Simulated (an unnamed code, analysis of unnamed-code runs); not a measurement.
**Can an added hole hop between F atoms in CsCaF3 (Pm-3m)?**

Aim: the energy barrier that a trapped hole meets when it moves from one F atom to another one nearby in CsCaF3 (Pm-3m). The model is a cell of 80 host atoms.

Main program and level: unnamed code; plane-wave PAW DFT, PBEsol+U; relaxation of all atoms of a supercell at fixed charge in a uniform background; PAW set soft_1.

Most raw output is cut from this account.

In doubt: warnings of the run leave room for a lower electronic state (steps 3, 4), so energies may not be the lowest and differences between runs may mislead.

## 1. Set-up

The cell holds 80 atoms: 16 Cs, 16 Ca and 48 F. Its edges and angles: a = 12.713 Å, b = 12.713 Å, c = 12.713 Å, α = 60.0°, β = 60.0°, γ = 60.0°. It derives from CsCaF3 (space group Pm-3m). Nearest the centre at fractional (0.375, 0.250, 0.875): F10 at 1.59 Å, Ca14 at 1.59 Å, F55 at 1.59 Å, Cs12 at 2.75 Å, F38 at 2.75 Å, Cs41 at 2.75 Å, F47 at 2.75 Å, F26 at 3.55 Å.

Hubbard terms: F p 7.0 eV. They were chosen, not fitted, to curb self-interaction in the shells named, the trial site's among them. The two sites are F55 and F10. The cell's shortest repeat is 12.7 Å.

## 2. The cell without the carrier

The neutral cell is relaxed first, from small random displacements, so that bond lengths and moments with the carrier can be set beside those of a relaxed cell without it.

Contents of neutral.relax/input.yaml:

```yaml
crystal:
  lattice:
    - [0.0, 8.98947506, 8.98947506]
    - [8.98947506, 0.0, 8.98947506]
    - [8.98947506, 8.98947506, 0.0]
  atoms:
    - { symbol: Cs, position: [0.0, 0.0, 0.0] }
    - { symbol: Cs, position: [0.25, 0.25, 0.25] }
    - { symbol: Ca, position: [0.125, 0.125, 0.125] }
    - { symbol: Ca, position: [0.375, 0.375, 0.375] }
    - { symbol: F, position: [0.0, 0.25, 0.25] }
    - { symbol: F, position: [0.25, 0.0, 0.0] }
    - { symbol: F, position: [0.0, 0.25, 0.0] }
    - { symbol: F, position: [0.25, 0.0, 0.25] }
[... 68 atom lines left out ...]
    - { symbol: F, position: [0.5, 0.75, 0.5] }
    - { symbol: F, position: [0.75, 0.5, 0.75] }
    - { symbol: F, position: [0.5, 0.5, 0.75] }
    - { symbol: F, position: [0.75, 0.75, 0.5] }
basis:
  ecutwfc: 420
  xc_grid: 2
hamiltonian:
  xc: pbesol
  hubbard:
    sites: [{ species: F, l: p, u_eff: 7.0 }]
    projectors: ortho-atomic
  pseudopotentials: { kind: paw, paw: { folder: soft_1 }, xc_functional: pbe }
kpoints:
  mp_grid: { grid: [1, 1, 1] }
scf:
  occupations: { method: fermi_dirac, width: 0.01 }
  max_iter: 120
  lower_state_search: "off"
output:
  forces: true
relax:
  f_tol: 0.02
  max_steps: 70
  random_displacement: { amplitude: 0.04, seed: 7676 }
checkpoint:
  write: "../neutral.relax.run"
  compress: false
  write_wavefunctions: true
  write_every: 100000
```

Command:

```sh
$ dft run input.yaml --threads 8 --pin off --max-ram 17899MiB --backend cpu --events-out ev --progress --plain --runs-dir out
```

Elapsed: 43 s, on 8 threads of Arm Neoverse V1, shared host; peak memory 2.2 GiB; 5.3 min of CPU time.

The largest displacement from an ideal site is 0.001 Å.

## 3. The hole on the first site

The nearest neighbour or neighbours of the site start displaced and the site's starting moment is changed by the carrier's spin, since a carrier doesn't trap itself in the undistorted lattice.

Contents of A.relax/input.yaml:

```yaml
crystal:
  lattice:
    - [0.0, 8.98947506, 8.98947506]
    - [8.98947506, 0.0, 8.98947506]
    - [8.98947506, 8.98947506, 0.0]
  atoms:
    - { symbol: Cs, position: [8.5e-05, -0.00014, 0.000304] }
    - { symbol: Cs, position: [0.250103, 0.249839, 0.250291] }
    - { symbol: Ca, position: [0.1251, 0.124882, 0.125226] }
    - { symbol: Ca, position: [0.375081, 0.374873, 0.375317] }
    - { symbol: F, position: [7.8e-05, 0.249831, 0.25028] }
    - { symbol: F, position: [0.250077, -6.8e-05, 0.000176] }
    - { symbol: F, position: [2.4e-05, 0.249884, 0.000306] }
    - { symbol: F, position: [0.250173, -7.1e-05, 0.250158] }
[... 68 atom lines left out ...]
    - { symbol: F, position: [0.50006, 0.74987, 0.50028] }
    - { symbol: F, position: [0.750115, 0.499902, 0.750225] }
    - { symbol: F, position: [0.500098, 0.49986, 0.750293] }
    - { symbol: F, position: [0.7501, 0.749868, 0.500215] }
total_charge: 1
basis:
  ecutwfc: 420
  xc_grid: 2
hamiltonian:
  xc: pbesol
  hubbard:
    sites: [{ species: F, l: p, u_eff: 7.0 }]
    projectors: ortho-atomic
  pseudopotentials: { kind: paw, paw: { folder: soft_1 }, xc_functional: pbe }
kpoints:
  mp_grid: { grid: [1, 1, 1] }
magnetization:
  spin_polarized: true
  initial_magnetization: 1
  spin_locking: { lock_magnetization: hard }
scf:
  occupations: { method: fermi_dirac, width: 0.01 }
  max_iter: 120
  lower_state_search: "off"
output:
  forces: true
relax:
  f_tol: 0.015
  max_steps: 70
  escape_saddle: false
checkpoint:
  write: "../A.relax.run"
  compress: false
  write_wavefunctions: true
  write_every: 100000
```

Wall time 3.1 min (8 threads); peak memory 3.5 GiB.

The steps of the relaxation:

| step | energy less that of the first step (eV) | largest force component (eV/Å) |
| --- | --- | --- |
| 1 | 0.0000 | 0.7481 |
| 2 | -0.3562 | 0.4433 |
| 3 | -0.4259 | 0.1367 |
| 4 | -0.4328 | 0.0161 |
| 5 | -0.4342 | 0.0217 |
| 6 | -0.4349 | 0.0119 |

The atoms that moved most (Å):

| atom | dx | dy | dz | length |
| --- | --- | --- | --- | --- |
| Cs71 | 0.000 | -0.093 | 0.093 | 0.131 |
| Cs41 | 0.000 | 0.093 | -0.093 | 0.131 |
| Cs12 | 0.000 | -0.089 | -0.089 | 0.125 |
| Cs52 | 0.000 | 0.089 | 0.089 | 0.125 |
| F26 | 0.114 | 0.000 | 0.000 | 0.114 |
| F56 | -0.114 | 0.000 | 0.000 | 0.114 |
| F47 | -0.080 | -0.056 | 0.008 | 0.098 |
| F38 | -0.079 | 0.056 | -0.008 | 0.098 |

The moves above count from the input, in which the site's nearest neighbours were already displaced; the distances below compare with the cell without the carrier.

Distances from F55 without and with the hole:

| atom | without (Å) | with (Å) |
| --- | --- | --- |
| Ca53 | 2.25 | 2.50 |
| Ca14 | 2.25 | 2.50 |
| F57 | 3.18 | 3.08 |
| F58 | 3.18 | 3.08 |
| F38 | 3.18 | 3.08 |
| F47 | 3.18 | 3.08 |
| F79 | 3.18 | 3.08 |
| F60 | 3.18 | 3.08 |
| F10 | 3.18 | 3.08 |
| F59 | 3.18 | 3.08 |

The largest changes of the moments are 0.92 μB on F55, 0.01 μB on Cs52 and 0.01 μB on Cs12. The largest part sits on the chosen site.

## 4. The hole on the second site

The same start is made on the second site, to get the end of the hop.

Contents of B.relax/input.yaml:

```yaml
crystal:
  lattice:
    - [0.0, 8.98947506, 8.98947506]
    - [8.98947506, 0.0, 8.98947506]
    - [8.98947506, 8.98947506, 0.0]
  atoms:
    - { symbol: Cs, position: [8.5e-05, -0.00014, 0.000304] }
    - { symbol: Cs, position: [0.250103, 0.249839, 0.250291] }
[... 7 atom lines left out ...]
    - { symbol: F, position: [0.250022, 0.249942, 0.000216], spin: 1.0 }
[... 1 atom line left out ...]
    - { symbol: Cs, position: [0.250108, 0.249855, 0.750263] }
[... 1 atom line left out ...]
    - { symbol: Ca, position: [0.386199, 0.385998, 0.864162] }
[... 23 atom lines left out ...]
    - { symbol: F, position: [0.250131, 0.499918, 0.750237] }
[... 2 atom lines left out ...]
    - { symbol: Cs, position: [0.500119, -0.000153, 0.000255] }
[... 13 atom lines left out ...]
    - { symbol: F, position: [0.500092, 0.249839, 0.75032] }
[... 24 atom lines left out ...]
    - { symbol: F, position: [0.7501, 0.749868, 0.500215] }
total_charge: 1
basis:
  ecutwfc: 420
  xc_grid: 2
hamiltonian:
  xc: pbesol
  hubbard:
    sites: [{ species: F, l: p, u_eff: 7.0 }]
    projectors: ortho-atomic
  pseudopotentials: { kind: paw, paw: { folder: soft_1 }, xc_functional: pbe }
kpoints:
  mp_grid: { grid: [1, 1, 1] }
magnetization:
  spin_polarized: true
  initial_magnetization: 1
  spin_locking: { lock_magnetization: hard }
scf:
  occupations: { method: fermi_dirac, width: 0.01 }
  max_iter: 120
  lower_state_search: "off"
output:
  forces: true
relax:
  f_tol: 0.015
  max_steps: 70
  escape_saddle: false
checkpoint:
  write: "../B.relax.run"
  compress: false
  write_wavefunctions: true
  write_every: 100000
```

The job ended after 9.2 min (8 threads; peak memory 3.5 GiB).

Distances from F10 without and with the hole:

| atom | without (Å) | with (Å) |
| --- | --- | --- |
| Ca3 | 2.25 | 2.50 |
| Ca14 | 2.25 | 2.50 |
| F6 | 3.18 | 3.08 |
| F55 | 3.18 | 3.08 |
| F26 | 3.18 | 3.08 |
| F5 | 3.18 | 3.08 |
| F7 | 3.18 | 3.08 |
| F38 | 3.18 | 3.08 |
| F8 | 3.18 | 3.08 |
| F47 | 3.18 | 3.08 |

The largest changes of the moments are 0.92 μB on F10, 0.01 μB on Cs12 and 0.01 μB on Cs2. The largest part sits on the chosen site.

## 5. Points on the line between the two structures

All atoms move on the straight line between the two relaxed structures, 5.50 amu^1/2 Å long in mass-weighted terms. Each point starts from the state of the point before, once from either end, so that both localised states can be followed; the midpoint is also started with the carrier shared.

Contents of A.x0500/input.yaml:

```yaml
crystal:
  lattice:
    - [0.0, 8.98947506, 8.98947506]
    - [8.98947506, 0.0, 8.98947506]
    - [8.98947506, 8.98947506, 0.0]
  atoms:
    - { symbol: Cs, position: [-0.001402, -0.001827, 0.000344] }
    - { symbol: Cs, position: [0.248588, 0.249716, 0.258372] }
[... 7 atom lines left out ...]
    - { symbol: F, position: [0.253624, 0.249468, -0.003702] }
[... 1 atom line left out ...]
    - { symbol: Cs, position: [0.245163, 0.249868, 0.745348] }
[... 1 atom line left out ...]
    - { symbol: Ca, position: [0.375092, 0.388898, 0.875276] }
[... 23 atom lines left out ...]
    - { symbol: F, position: [0.253249, 0.491945, 0.753366] }
[... 8 atom lines left out ...]
    - { symbol: F, position: [0.496947, 0.24901, -0.002827] }
[... 7 atom lines left out ...]
    - { symbol: F, position: [0.49613, 0.24944, 0.753849], spin: 1.0 }
[... 24 atom lines left out ...]
    - { symbol: F, position: [0.750211, 0.748957, 0.500156] }
total_charge: 1
basis:
  ecutwfc: 420
  xc_grid: 2
hamiltonian:
  xc: pbesol
  hubbard:
    sites: [{ species: F, l: p, u_eff: 7.0 }]
    projectors: ortho-atomic
  pseudopotentials: { kind: paw, paw: { folder: soft_1 }, xc_functional: pbe }
kpoints:
  mp_grid: { grid: [1, 1, 1] }
magnetization:
  spin_polarized: true
  initial_magnetization: 1
  spin_locking: { lock_magnetization: hard }
scf:
  occupations: { method: fermi_dirac, width: 0.01 }
  max_iter: 120
  lower_state_search: "off"
output:
  forces: true
  eigenvalues: true
  eigenstates: { localisation: true }
  write_density: true
  write_potential: true
  volumetric_format: npy
checkpoint:
  read: "../A.x0375.run"
  write: "../A.x0500.run"
  compress: false
  write_wavefunctions: true
  write_every: 100000
```

Wall time 5.8 min (8 threads); peak memory 4.1 GiB; 45 min of CPU time.

States next to the filling edge at the first k-point, on the run's own zero (eigenstates.tsv). The participation number counts the atoms that a state is spread over, of 80; bands count from 0.

| spin | band | energy (eV) | occupation | participation | largest share on | share |
| --- | --- | --- | --- | --- | --- | --- |
| down | 313 | 0.297 | 1.00 | 33.1 | Cs31 | 0.07 |
| down | 314 | 0.300 | 1.00 | 30.2 | Cs62 | 0.06 |
| down | 315 | 0.335 | 1.00 | 34.9 | F29 | 0.06 |
| down | 316 | 0.344 | 1.00 | 45.4 | F37 | 0.05 |
| down | 317 | 0.347 | 1.00 | 38.9 | F48 | 0.05 |
| down | 318 | 0.626 | 1.00 | 4.1 | F10 | 0.34 |
| down | 319 | 0.804 | 0.00 | 2.6 | F10 | 0.43 |
| down | 320 | 9.911 | 0.00 | 72.1 | F10 | 0.03 |
| down | 321 | 10.856 | 0.00 | 53.8 | Cs32 | 0.03 |
| down | 322 | 10.884 | 0.00 | 53.6 | Cs41 | 0.03 |
| down | 323 | 11.165 | 0.00 | 27.8 | Ca14 | 0.14 |
| up | 314 | 0.276 | 1.00 | 28.7 | Cs31 | 0.09 |
| up | 315 | 0.295 | 1.00 | 32.6 | Cs31 | 0.07 |
| up | 316 | 0.299 | 1.00 | 29.1 | Cs62 | 0.06 |
| up | 317 | 0.333 | 1.00 | 34.6 | F29 | 0.06 |
| up | 318 | 0.342 | 1.00 | 45.8 | F37 | 0.05 |
| up | 319 | 0.346 | 1.00 | 38.9 | F48 | 0.05 |
| up | 320 | 9.904 | 0.00 | 71.5 | F10 | 0.03 |
| up | 321 | 10.852 | 0.00 | 53.9 | Cs41 | 0.03 |
| up | 322 | 10.879 | 0.00 | 53.5 | Cs41 | 0.03 |
| up | 323 | 11.162 | 0.00 | 25.2 | Ca14 | 0.15 |
| up | 324 | 11.185 | 0.00 | 36.3 | Ca14 | 0.09 |

Under PBEsol+U (7 eV) at the zone centre alone, the highest filled state is spin down, spread over 4 of 80 atoms, and the lowest empty one, 0.18 eV above it, is spin down, spread over 3 of 80 atoms.

The largest moments in the atoms' spheres: F55 0.43, F10 0.43, Cs52 0.01, Cs2 0.01, Cs21 0.01, Cs71 0.01 μB.

Spin density in the ac plane at fractional y = 0.250, through the centre, with atoms of Cs and F within 0.45 Å of it.

Values in units of 1e-1 e/Å³, 13 rows by 16 columns, each cell a mean:
```
0.0 0.0 0.0 0.1 4.3 0.3 0.0 0.0 0.0 0.0 0.0 0.0 0.0 0.0 0.0 0.0
0.0 0.0 0.0 0.0 0.1 0.0 0.0 0.0 0.0 0.0 0.0 0.0 0.0 0.0 0.0 0.0
0.0 0.0 0.0 0.0 0.0 0.0 0.2 3.2 0.4 0.0 0.0 0.0 0.0 0.0 0.0 0.0
0.1 0.0 0.0 0.0 0.0 0.0 0.0 1.4 4.4 0.4 0.0 0.0 0.0 0.0 0.0 0.0
0.0 0.0 0.0 0.0 0.0 0.0 0.0 0.0 0.0 0.1 0.0 0.0 0.0 0.0 0.0 0.0
0.0 0.0 0.0 0.0 0.0 0.0 0.0 0.0 0.0 0.0 0.0 0.0 0.0 0.0 0.0 0.0
0.0 0.0 0.0 0.0 0.1 0.0 0.0 0.0 0.0 0.0 0.0 0.0 0.1 0.0 0.0 0.0
0.0 0.0 0.0 0.0 0.0 0.0 0.0 0.0 0.0 0.0 0.0 0.0 0.0 0.0 0.0 0.0
0.0 0.0 0.0 0.0 0.0 0.0 0.0 0.0 0.0 0.0 0.0 0.0 0.0 0.0 0.0 0.0
0.0 0.0 0.0 0.0 0.0 0.0 0.0 0.0 0.0 0.0 0.0 0.0 0.0 0.0 0.0 0.0
0.0 0.0 0.0 0.0 0.0 0.0 0.0 0.0 0.0 0.0 0.0 0.0 0.0 0.0 0.0 0.0
0.0 0.0 0.0 0.1 0.0 0.0 0.0 0.0 0.0 0.0 0.0 0.0 0.0 0.0 0.0 0.0
0.0 0.0 0.0 2.9 2.1 0.0 0.0 0.0 0.0 0.0 0.0 0.0 0.0 0.0 0.0 0.0
```
Columns run along a (12.7 Å), rows up along c (12.7 Å). Atoms in or near the plane, at fractional coordinates: Cs at (0.25, 0.26), F at (0.00, 0.25), F at (0.00, 0.00), F at (0.25, 0.00), Cs at (0.25, 0.75), F at (0.00, 0.75), F at (0.00, 0.50), F at (0.25, 0.50), Cs at (0.75, 0.25), F at (0.50, 0.25), F at (0.50, 0.00), F at (0.75, 0.00), Cs at (0.76, 0.75), F at (0.50, 0.75) and more.

Valence density in the ac plane at fractional y = 0.250, through the centre, with atoms of Cs and F within 0.45 Å of it. It is the smooth field of the valence electrons, not physical close to the nuclei.

Values in units of 1e0 e/Å³, 13 rows by 16 columns, each cell a mean:
```
3.9 0.5 0.0 1.0 4.1 0.5 0.1 1.4 3.9 0.3 0.0 1.0 3.7 0.4 0.1 0.8
0.1 0.1 0.2 0.2 0.1 0.1 0.1 0.1 0.1 0.1 0.1 0.2 0.1 0.1 0.1 0.1
1.8 0.1 0.6 0.9 0.7 0.1 0.2 3.0 1.8 0.1 0.4 0.9 0.7 0.3 0.2 2.6
5.6 0.4 0.3 0.7 0.6 0.6 0.1 2.4 4.8 0.3 0.1 0.8 0.5 0.8 0.1 2.3
0.2 0.1 0.1 0.2 0.6 0.4 0.1 0.1 0.2 0.1 0.0 0.1 0.5 0.4 0.1 0.1
0.6 0.1 0.2 1.3 0.6 0.1 0.2 1.6 0.8 0.1 0.2 1.7 0.7 0.1 0.2 1.3
6.3 0.3 0.1 3.5 6.4 0.4 0.1 3.4 6.2 0.3 0.1 3.8 5.9 0.3 0.1 3.6
0.6 0.2 0.1 0.2 0.6 0.2 0.1 0.1 0.5 0.2 0.1 0.1 0.5 0.2 0.1 0.1
0.2 0.1 0.4 0.8 0.5 0.1 0.1 0.5 0.2 0.1 0.4 0.7 0.4 0.1 0.1 0.4
6.0 0.3 0.4 0.7 0.5 0.5 0.2 4.2 5.6 0.2 0.4 0.7 0.6 0.5 0.1 3.6
2.1 0.4 0.1 0.4 0.8 0.6 0.1 0.4 1.8 0.3 0.1 0.5 0.9 0.7 0.1 0.3
0.1 0.1 0.1 0.1 0.1 0.1 0.1 0.1 0.1 0.1 0.1 0.2 0.2 0.1 0.1 0.2
4.2 0.2 0.1 3.1 3.7 0.1 0.2 4.0 3.0 0.1 0.2 3.9 3.8 0.1 0.1 3.3
```
Columns run along a (12.7 Å), rows up along c (12.7 Å). Atoms in or near the plane, at fractional coordinates: Cs at (0.25, 0.26), F at (0.00, 0.25), F at (0.00, 0.00), F at (0.25, 0.00), Cs at (0.25, 0.75), F at (0.00, 0.75), F at (0.00, 0.50), F at (0.25, 0.50), Cs at (0.75, 0.25), F at (0.50, 0.25), F at (0.50, 0.00), F at (0.75, 0.00), Cs at (0.76, 0.75), F at (0.50, 0.75) and more.

Electrostatic potential energy in the ac plane at fractional y = 0.250, through the centre, with atoms of Cs and F within 0.45 Å of it. With pseudopotentials it is smooth inside the atoms' cores, unlike the true potential.

Values in eV, 13 rows by 16 columns, each cell a mean:
```
-15   7   9   1 -19   5   7  -1 -15   9   9   3 -14   7   7   2
  9   9   6   4   8   8   7   7   9  10   6   4   8   9   7   7
 -2   9  -5 -16 -10   5   8 -14  -3   9  -1 -17 -13   3  10  -9
-23   8   3 -15 -17  -7   8  -7 -23   7   5 -12 -17 -12   8  -4
  8   8   9   5  -5  -1   8  10   7   7   9   7  -2  -2   7  10
  4   6   8  -1   5   9  10  -3   3   7   8  -3   5   9  10   0
-26   8   9 -12 -26   7   8 -12 -26   8   9 -13 -25   8   8 -13
  5  10   8   8   5   9   6   7   6  10   9   9   6   9   6   7
  9   9  -2 -11  -3   8   9   5   9   9   0  -8   0   8   9   6
-21   9  -1 -17 -17  -4   9 -18 -20   9  -2 -17 -17  -2   9 -15
 -6   8   8  -2 -12  -6   8   8  -5   9   8  -5 -15  -8   8   8
  8   7   8   8   7   7  10  10   8   6   9   9   7   6   9  10
-13   8   8 -16 -12   9  10 -17  -8   7   8 -16 -11   9  10 -13
```
Columns run along a (12.7 Å; values clipped at the 3rd and 97th percentile), rows up along c (12.7 Å). Atoms in or near the plane, at fractional coordinates: Cs at (0.25, 0.26), F at (0.00, 0.25), F at (0.00, 0.00), F at (0.25, 0.00), Cs at (0.25, 0.75), F at (0.00, 0.75), F at (0.00, 0.50), F at (0.25, 0.50), Cs at (0.75, 0.25), F at (0.50, 0.25), F at (0.50, 0.00), F at (0.75, 0.00), Cs at (0.76, 0.75), F at (0.50, 0.75) and more.

Free energies from the first end:

| started from | fraction | energy (eV) | moment change on F55 (μB) | on F10 (μB) |
| --- | --- | --- | --- | --- |
| first site | 0 | 0.000 | 0.92 | 0.00 |
| first site | 0.125 | 0.029 | 0.91 | 0.00 |
| first site | 0.25 | 0.113 | 0.90 | 0.01 |
| first site | 0.375 | 0.250 | 0.87 | 0.02 |
| first site | 0.5 | 0.401 | 0.43 | 0.43 |
| first site | 0.625 | 0.249 | 0.02 | 0.87 |
| second site | 0.875 | 0.029 | 0.00 | 0.91 |
| second site | 0.75 | 0.113 | 0.01 | 0.90 |
| second site | 0.625 | 0.249 | 0.02 | 0.87 |
| second site | 0.5 | 0.401 | 0.43 | 0.43 |
| second site | 0.375 | 0.250 | 0.87 | 0.02 |
| shared | 0.5 | 0.401 | 0.43 | 0.43 |
| second site | 1 | 0.000 | 0.00 | 0.92 |

## 6. Summary of results

| Quantity | Value |
| --- | --- |
| barrier forward | 0.40 eV |
| barrier backward | 0.40 eV |
| distance of the two sites without the carrier | 3.18 Å |
| carrier at the midpoint | shared |

**Reading.** On this line the hole must cross 0.40 eV to hop 3.18 Å; both ends have the same energy within 0.005 eV. At the midpoint the lowest state found shares the carrier between both sites, and no finished start kept it on one. That fits an adiabatic hop but does not prove it, since self-interaction left by this U favours sharing too. With an assumed attempt frequency of 1e13 per second the rate at 300 K would be 2e+06 per second for this barrier, if every crossing succeeded. A straight line need not be the lowest path, so the true barrier at this U can be lower, or higher if the ends can still break their symmetry. No run compares the localised hole with one spread in the band, so its binding is unknown and the barrier may exceed it. Holes in halides commonly bind two halogen atoms into a pair. A U on single atoms favours the one-atom state followed here, and no pair was tried, so these numbers may not belong to the actual polaron. The program's search for lower electronic states was switched off in all runs, so that each state is followed; none is shown to be the lowest at its structure. No image-charge correction is applied; it nearly cancels along the line while the charge stays localised. Limits: sampling at the zone centre alone can move energies of charged and open-shell states by tenths of an eV or more in cells of this size; gap and trapping depend on the U chosen (F p 7.0 eV); spin–orbit coupling, which can matter with heavy atoms, is left out.

[Logs are printed without paths, hosts, clocks, repeated set-up lines and the standing remarks that a program may print on its own settings, such as how far it seeks lower states.]

[Hosts, paths, dates, database ids (printed as entryN), source tags and the programs' standing remarks are cut or masked in the printed files.]
